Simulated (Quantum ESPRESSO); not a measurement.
```json
{"subject": "Beryllium (P6_3/mmc): zone-centre phonons", "lattice_ang": [[2.2255, 0.0, 0.0], [-1.1128, 1.9274, 0.0], [0.0, 0.0, 3.5239]], "atoms": [["Be", 0.3333, 0.6667, 0.25], ["Be", 0.6667, 0.3333, 0.75]], "method": "DFT LDA, scalar-relativistic, plane waves, PseudoDojo norm-conserving pseudopotentials", "program": "Quantum ESPRESSO 7.5", "settings_of_one_run": "cutoff 88 Ry, 20×20×10 k-mesh, Marzari-Vanderbilt occupations, smearing width 0.02 Ry, response threshold 1.00e-18, q point (0, 0, 0)", "notes": "These are harmonic frequencies at zero temperature: anharmonic shifts and linewidths and thermal expansion are left out. In a metal the frequencies hang on the k mesh and the smearing, most of all near Kohn anomalies.", "results": {"space_group_after_relaxation": "P6_3/mmc", "volume_per_atom": "7.56 Å³", "highest_optical_zone_centre_mode_no_lo_to_term": "707.9 cm⁻¹", "lowest_optical_zone_centre_mode": "478.1 cm⁻¹", "imaginary_optical_modes_at_the_zone_centre_no_q_mesh_in_this_session": "none"}}
```

```json
{"subject": "KF (Carobbiite): zone-centre phonons", "lattice_ang": [[0.0, 2.5792, 2.5792], [2.5792, 0.0, 2.5792], [2.5792, 2.5792, 0.0]], "atoms": [["K", 0.0, 0.0, 0.0], ["F", 0.5, 0.5, 0.5]], "method": "DFT LDA, scalar-relativistic, plane waves, PseudoDojo norm-conserving pseudopotentials", "program": "Quantum ESPRESSO 7.5", "settings_of_one_run": "cutoff 84 Ry, 6×6×6 k-mesh, fixed occupations, response threshold 1.00e-18, field response on, q point (0, 0, 0)", "notes": "Left out of this account: PBE with PseudoDojo NC, since it is gradient-corrected and no frozen-mode check or second program bears its response out; PBEsol with PseudoDojo NC, since it is gradient-corrected and no frozen-mode check or second program bears its response out. What is said of the levels holds for those shown. These are harmonic frequencies at zero temperature: anharmonic shifts and linewidths and thermal expansion are left out.", "results": {"space_group_after_relaxation": "Fm-3m", "volume_per_atom": "17.2 Å³", "gap_on_the_k_mesh": "6.40 eV", "highest_optical_zone_centre_mode_no_lo_to_term": "211.0 cm⁻¹", "highest_mode_moved_by_the_lo_to_term": "339.7 cm⁻¹", "mean_high_frequency_dielectric_constant": "2.10", "largest_born_charge_in_size_third_of_the_trace": "1.15 e", "mean_static_dielectric_constant": "5.43", "imaginary_optical_modes_at_the_zone_centre_no_q_mesh_in_this_session": "none"}}
```

Wall times in the study that this comes from, which may hold more runs than are used here (LDA, 2 atoms), on shared hosts:

| program | run | formula | k-mesh | cutoff | hardware | runs | wall time |
| --- | --- | --- | --- | --- | --- | --- | --- |
| Quantum ESPRESSO's pw.x | SCF | KF | 6×6×6 | 84 Ry | 4 MPI ranks of Intel Xeon at 2.50GHz (Skylake/Cascade Lake) | 2 | 20 to 22 s each |
| Quantum ESPRESSO's pw.x | cell relaxation | KF | 6×6×6 | 101 Ry | 4 MPI ranks of Intel Xeon at 2.50GHz (Skylake/Cascade Lake) | 1 | 3 min |
| Quantum ESPRESSO's ph.x | phonons by linear response | KF | 6×6×6 | 84 Ry | 4 MPI ranks of Intel Xeon at 2.50GHz (Skylake/Cascade Lake) | 1 | 4.9 min |
| Quantum ESPRESSO's dynmat.x | zone-centre modes, IR and Raman | KF | 6×6×6 | 84 Ry | 1 thread of Intel Xeon at 2.50GHz (Skylake/Cascade Lake) | 2 | 0.99 to 1.1 s each |
| Quantum ESPRESSO's pw.x | SCF | Be | 9×9×6 | 88 Ry | 4 MPI ranks of Intel Xeon at 2.50GHz (Skylake/Cascade Lake) | 1 | 12 s |
| Quantum ESPRESSO's pw.x | cell relaxation | Be | 18×18×10 | 106 Ry | 4 MPI ranks of Intel Xeon at 2.50GHz (Skylake/Cascade Lake) | 1 | 5.5 min |
| Quantum ESPRESSO's pw.x | SCF | Be | 20×20×10 | 88 Ry | 4 MPI ranks of Intel Xeon at 2.50GHz (Skylake/Cascade Lake) | 1 | 46 s |
| Quantum ESPRESSO's ph.x | phonons by linear response | Be | 20×20×10 | 88 Ry | 4 MPI ranks of Intel Xeon at 2.50GHz (Skylake/Cascade Lake) | 1 | 3.5 min |
| Quantum ESPRESSO's dynmat.x | zone-centre modes, IR and Raman | Be | 20×20×10 | 88 Ry | 1 thread of Intel Xeon at 2.50GHz (Skylake/Cascade Lake) | 1 | 1.2 s |

Each time is that of one step. Some steps read the files of earlier runs, which need not all be listed here.

[Host names and launcher messages were left out of these logs when they were recorded.]

[Logs are printed without paths, hosts, clocks, repeated set-up lines and the standing remarks that a program may print on its own settings, such as how far it seeks lower states.]

[Hosts, paths, dates, database ids (printed as entryN), source tags and the programs' standing remarks are cut or masked in the printed files.]
